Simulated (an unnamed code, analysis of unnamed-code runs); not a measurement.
## S adatom (on top) on monolayer BiS2

What does the S adatom (on top) do on monolayer BiS2: height, moment, energy and levels? Model: a cell of 36 host atoms with 1 S put in.

Method: plane-wave PAW DFT, PBE, LDA and PBEsol; supercells relaxed in a periodic cell with vacuum, the primitive cell and the final single points with the Coulomb interaction cut along the normal, in the unnamed code.

## 1. The starting structure

The cell holds 37 atoms: 12 Bi and 25 S. Cell: a = 15.709 Å, b = 12.317 Å, c = 38.000 Å, α = 90.0°, β = 90.0°, γ = 105.2°. It derives from BiS2 (BiS2 monolayer (from C2/m)), repeated 2×3×1. Vacuum lies along c. Nearest the centre at fractional (0.570, 0.690, 0.601): S37 at 0.00 Å, S33 at 2.31 Å, Bi32 at 4.41 Å, Bi26 at 4.41 Å, Bi7 at 4.48 Å, S18 at 4.59 Å, S12 at 4.59 Å, S21 at 4.71 Å.

Coordinates:

```xyz
37
Lattice="15.7068 -0.2345 0.0000 -3.0413 11.9354 0.0000 0.0000 0.0000 38.0000" Properties=species:S:1:pos:R:3
Bi    6.6724    3.8186   18.5421
Bi    2.4102    2.7326   19.4579
S     1.3709    0.3493   20.5656
S     4.4223    1.1268   18.1643
S     0.8720    2.3406   17.4344
S     5.6741    1.4458   19.8357
Bi    5.6586    7.7971   18.5421
Bi    1.3965    6.7110   19.4579
S     0.3572    4.3278   20.5656
S     3.4085    5.1053   18.1643
S    -0.1417    6.3191   17.4344
S     4.6603    5.4243   19.8357
Bi    4.6449   11.7756   18.5421
Bi    0.3827   10.6895   19.4579
S    -0.6566    8.3063   20.5656
S     2.3948    9.0838   18.1643
S    -1.1555   10.2976   17.4344
S     3.6466    9.4028   19.8357
Bi   14.5258    3.7013   18.5421
Bi   10.2636    2.6153   19.4579
S     9.2243    0.2321   20.5656
S    12.2757    1.0096   18.1643
S     8.7254    2.2233   17.4344
S    13.5275    1.3285   19.8357
Bi   13.5120    7.6798   18.5421
Bi    9.2499    6.5938   19.4579
S     8.2106    4.2105   20.5656
S    11.2619    4.9881   18.1643
S     7.7117    6.2018   17.4344
S    12.5137    5.3070   19.8357
Bi   12.4982   11.6583   18.5421
Bi    8.2361   10.5722   19.4579
S     7.1968    8.1890   20.5656
S    10.2482    8.9665   18.1643
S     6.6979   10.1803   17.4344
S    11.4999    9.2855   19.8357
S     6.8606    8.1034   22.8449
```

The cell's shortest repeat is 12.3 Å.

## 2. The perfect sheet

One layer is cut from the bulk crystal and relaxed, atoms and in-plane cell, with the Coulomb interaction cut along the normal so that the layer doesn't feel its images.

Input file cell/input.yaml:

```yaml
crystal:
  lattice:
    - [8.189073, 0.0, 0.0]
    - [-0.998575, 3.918884, 0.0]
    - [0.0, 0.0, 26.889766]
  atoms:
    - { symbol: Bi, position: [1.0, 1.0, 0.4658301] }
    - { symbol: Bi, position: [0.3743073, 0.6871536, 0.5341699] }
    - { symbol: S, position: [0.1408434, 0.0704217, 0.5537336] }
    - { symbol: S, position: [0.5709513, 0.2854757, 0.4824819] }
    - { symbol: S, position: [0.2334639, 0.6167319, 0.4462664] }
    - { symbol: S, position: [0.8033559, 0.401678, 0.5175181] }
  periodic: [true, true, false]
basis:
  ecutwfc: 420
  xc_grid: 2
hamiltonian:
  xc: pbe
  pseudopotentials: { kind: paw, paw: { folder: soft_1 } }
kpoints:
  mp_grid: { grid: [9, 9, 1] }
scf:
  occupations: { method: fermi_dirac, width: 0.02 }
  max_iter: 60
relax:
  f_tol: 0.005
  max_steps: 60
  cell: {}
output:
  forces: true
checkpoint:
  write: "../cell.run"
  compress: false
  write_wavefunctions: false
  write_every: 100000
```

Started as:

```
> dft run input.yaml --threads 32 --pin off --max-ram 84787MiB --backend cuda --events-out ev --progress --plain --runs-dir out --max-vram 78GiB
```

Numbers of over 12 decimals in the logs are rounded to 6 here.

The program printed:

```text
Warning: crystal.periodic: the lattice vector that does not repeat stood 0.000° off the slab's normal, 26.890 Å along it as the deck builds it. The run solves the slab on a vector along the normal, 29 [...]
crystal.periodic: the lattice vector that does not repeat stood 0.000° off the slab's normal, 26.890 Å along it as the deck builds it. The run solves the slab on a vector along the normal, 29.580 Å lo [...]
Engine: dft, aarch64-unknown-linux-gnu
[...]
Pseudopotential: Bi, paw, valence charge 15, recommended cutoff 420 eV (normal), soft_1/Bi.paw
Pseudopotential: S, paw, valence charge 6, recommended cutoff 420 eV (normal), soft_1/S.paw
Functional definition: PBE
[...]
Crystal: 6 atoms, lattice volume = 949.267 Å³
Basis set: ecut = 420 eV, 18611 PW (Γ), exchange–correlation on 120×60×400 points (8 copies of the dense FFT grid, shifted against one another)
Bands: 33, of which v1, the nominal top of the filled ones, is band 27 counted from 1 (26 counted from 0)
[...]
Space group: C2/m (ITA 12), of the structure as read, at distance tolerance 9.8e-5 Å
k-points: 25 of 81
[...]
basis re-selected at this cell: Δ(F+E_penalty+E_count) = +3.317e-4 eV, ΔP = -0.001 N/m vs the last step (what re-selecting the basis moved, of the pressure what is left beyond the Pulay correction tha [...]
SCF converged after 7 iterations
Free energy (F): -28408.149533 eV
[...]
Fermi energy:    -4.979334 eV
--- Per-component energies (eV) ---
[...]
--- Forces (eV/Å), atoms counted from 1 ---
[...]
--- 2D stress c σ (N/m, compression-positive) ---
[...]
P = ½ c Tr σ = 0.0004 N/m
--- Band table (eV; the first three rows and the last of 25) ---
[...]
--- Relaxed structure (10 steps of the walk, 10 accepted, 1 SCFs on fresh bases) ---
[...]
```

Wall time 16 s (1 × NVIDIA GB200 with 32 threads of Arm Neoverse V2, shared host); peak memory 1.2 GiB.

The in-plane vectors went from 8.189 and 4.044 Å, as in the bulk, to 7.854 and 4.106 Å; the layer is 3.13 Å thick between its outer atoms.

## 3. Does the sheet stay flat and symmetric?

The defect-free supercell is relaxed from atoms displaced by 0.08 Å at random. A buckling or a charge-density wave of the sheet itself would otherwise be counted to the defect.

Input file pristine.relax/input.yaml:

```yaml
crystal:
  lattice:
    - [15.706790891, -0.2345360396, 0.0]
    - [-3.0412834907, 11.9354465051, 0.0]
    - [0.0, 0.0, 15.0]
  atoms:
    - { symbol: Bi, position: [0.4886165296, 0.3295388432, 0.4694751881] }
    - { symbol: Bi, position: [0.1985371037, 0.2328457012, 0.5305248119] }
    - { symbol: S, position: [0.0933059574, 0.0311019858, 0.6043710161] }
    - { symbol: S, position: [0.3009789143, 0.1003263048, 0.4442896421] }
[... 26 atom lines left out ...]
    - { symbol: Bi, position: [0.9886165296, 0.9962055099, 0.4694751881] }
    - { symbol: Bi, position: [0.6985371037, 0.8995123679, 0.5305248119] }
    - { symbol: S, position: [0.5933059574, 0.6977686525, 0.6043710161] }
    - { symbol: S, position: [0.8009789143, 0.7669929714, 0.4442896421] }
    - { symbol: S, position: [0.5938476759, 0.864615892, 0.3956289839] }
    - { symbol: S, position: [0.886174719, 0.795391573, 0.5557103579] }
basis:
  ecutwfc: 420
  xc_grid: 2
hamiltonian:
  xc: pbe
  pseudopotentials: { kind: paw, paw: { folder: soft_1 } }
kpoints:
  mp_grid: { grid: [2, 1, 1] }
scf:
  occupations: { method: fermi_dirac, width: 0.01 }
  max_iter: 60
output:
  forces: true
relax:
  f_tol: 0.015
  max_steps: 100
  random_displacement: { amplitude: 0.08, seed: 5684 }
```

The program printed:

```text
[...]
Crystal: 36 atoms, lattice volume = 2801.314 Å³
Basis set: ecut = 420 eV, 54759 PW (Γ), exchange–correlation on 216×180×216 points (8 copies of the dense FFT grid, shifted against one another)
Bands: 198, of which v1, the nominal top of the filled ones, is band 162 counted from 1 (161 counted from 0)
[...]
k-points: 2
[...]
SCF iter   8: F=-170448.256073 eV  HF=-170448.256087 eV  |F-HF|=1.35e-5  |Δ(HF+E_count)|=   1.15e-5  Δρ=2.04e-5  dr2=2.74e-5  ethr=2.83e-8  ⟨swp⟩=3.0  Hψ=1341  notcnv=0
SCF 2 converged in 8 iterations: F = -170448.256073 eV  dr2 = 2.74e-5
[...]
SCF 5 converged in 7 iterations: F = -170448.789633 eV  dr2 = 9.34e-8
relax step   5: F+E_penalty+E_count = -170448.78963310 eV  Δ(F+E_penalty+E_count) = -7.057e-4 eV  max|allowed force component| = 2.872e-3 eV/Å  Δτ_max = 0.0130 Å  (7 SCF iters, accepted)
SCF converged after 7 iterations
[...]
--- Relaxed structure (5 steps of the walk, 5 accepted, 0 SCFs on fresh bases) ---
[...]
```

The job ended after 4.7 s (1 × NVIDIA GB200 with 32 threads; peak memory 1.4 GiB; 17 s of CPU time).

At a 2×1×1 Γ-centred mesh the symmetric supercell lies within 4 meV an atom of the primitive cell's dense mesh.

It ends 0.002 eV below the symmetric cell, so the symmetric sheet is kept as the host.

## 4. Band edges against the vacuum level

With the interaction cut along the normal, the potential far from the sheet is the zero of energy, so band edges and defect states of different cells share one scale, as long as a cell has no dipole along the normal.

Input file host/input.yaml:

```yaml
crystal:
  lattice:
    - [7.8533954455, -0.1172680198, 0.0]
    - [-1.0137611636, 3.9784821684, 0.0]
    - [0.0, 0.0, 38.0]
  atoms:
    - { symbol: Bi, position: [0.9772330593, 0.9886165296, 0.4879507322] }
    - { symbol: Bi, position: [0.3970742074, 0.6985371037, 0.5120492678] }
    - { symbol: S, position: [0.1866119149, 0.0933059574, 0.5411990853] }
    - { symbol: S, position: [0.6019578287, 0.3009789143, 0.4780090692] }
    - { symbol: S, position: [0.1876953518, 0.5938476759, 0.4588009147] }
    - { symbol: S, position: [0.772349438, 0.386174719, 0.5219909308] }
  periodic: [true, true, false]
basis:
  ecutwfc: 420
  xc_grid: 2
hamiltonian:
  xc: pbe
  pseudopotentials: { kind: paw, paw: { folder: soft_1 } }
kpoints:
  mp_grid: { grid: [4, 3, 1] }
  band_path: { path: [VBM, CBM], npoints: 1 }
scf:
  occupations: { method: fixed }
  max_iter: 60
output:
  forces: true
  eigenvalues: true
  write_potential: true
  volumetric_format: npy
```

The program printed:

```text
Warning: crystal.symmetry: narrowed to the stabiliser of the k-point mesh — unitary ops 4 → 2; excluded 2 operations that carry a point of the 4×3×1 mesh (shift [0, 0, 0]) off the mesh (the run sample [...]
[...]
Crystal: 6 atoms, lattice volume = 1182.777 Å³
Basis set: ecut = 420 eV, 23073 PW (Γ), exchange–correlation on 108×60×512 points (8 copies of the dense FFT grid, shifted against one another)
Bands: 33, of which v1, the nominal top of the filled ones, is band 27 counted from 1 (26 counted from 0)
[...]
k-points: 7 of 12
[...]
SCF iter   8: F=—  HF=-28408.131197 eV  |F-HF|=—  |Δ(HF+E_count)|=   3.58e-6  Δρ=6.44e-6  dr2=5.03e-7  ethr=1.18e-8  ⟨swp⟩=3.1  Hψ=494  notcnv=0  defer=28
SCF iter   9: F=-28408.131197 eV  HF=-28408.131197 eV  |F-HF|=2.52e-8  |Δ(HF+E_count)|=   2.81e-7  Δρ=1.66e-6  dr2=2.53e-8  ethr=1.85e-10  ⟨swp⟩=33.1  Hψ=3128  notcnv=0
SCF 1 converged in 9 iterations: F = -28408.131197 eV  dr2 = 2.53e-8
  Residual-converged pass: ⟨swp⟩=1.1  Hψ=260  notcnv=0  max |occ|·‖R‖ = 6.9e-9 eV (tolerance 1.0e-8 eV)  dr2=2.53e-8  dr2_onsite=8.01e-10  max |Δocc| = 0.0e0
[...]
SCF converged after 9 iterations
Free energy (F): -28408.131197 eV
[...]
Fermi energy:    -5.721147 eV
[...]
--- Forces (eV/Å), atoms counted from 1 ---
[...]
--- Band table (eV; the first three rows and the last of 7) ---
[...]
```

Run time: 6.4 s. Hardware: 1 × NVIDIA GB200 with 32 threads; peak memory 1.8 GiB; 24 s of CPU time.

No search for the edges ended, so they are those of this mesh alone, and the true gap can be smaller. The valence top lies 5.72 eV and the conduction bottom 4.23 eV below the vacuum level: a gap of 1.49 eV.

(Continued in part 2 of 3.)

[Logs are printed without paths, hosts, clocks, repeated set-up lines and the standing remarks that a program may print on its own settings, such as how far it seeks lower states.]

[Hosts, paths, dates, database ids (printed as entryN), source tags and the programs' standing remarks are cut or masked in the printed files.]

[Maps of the electrostatic potential energy from the unnamed code leave out the sawtooth potential of an applied field or a dipole correction, so their vacuum need not be flat.]
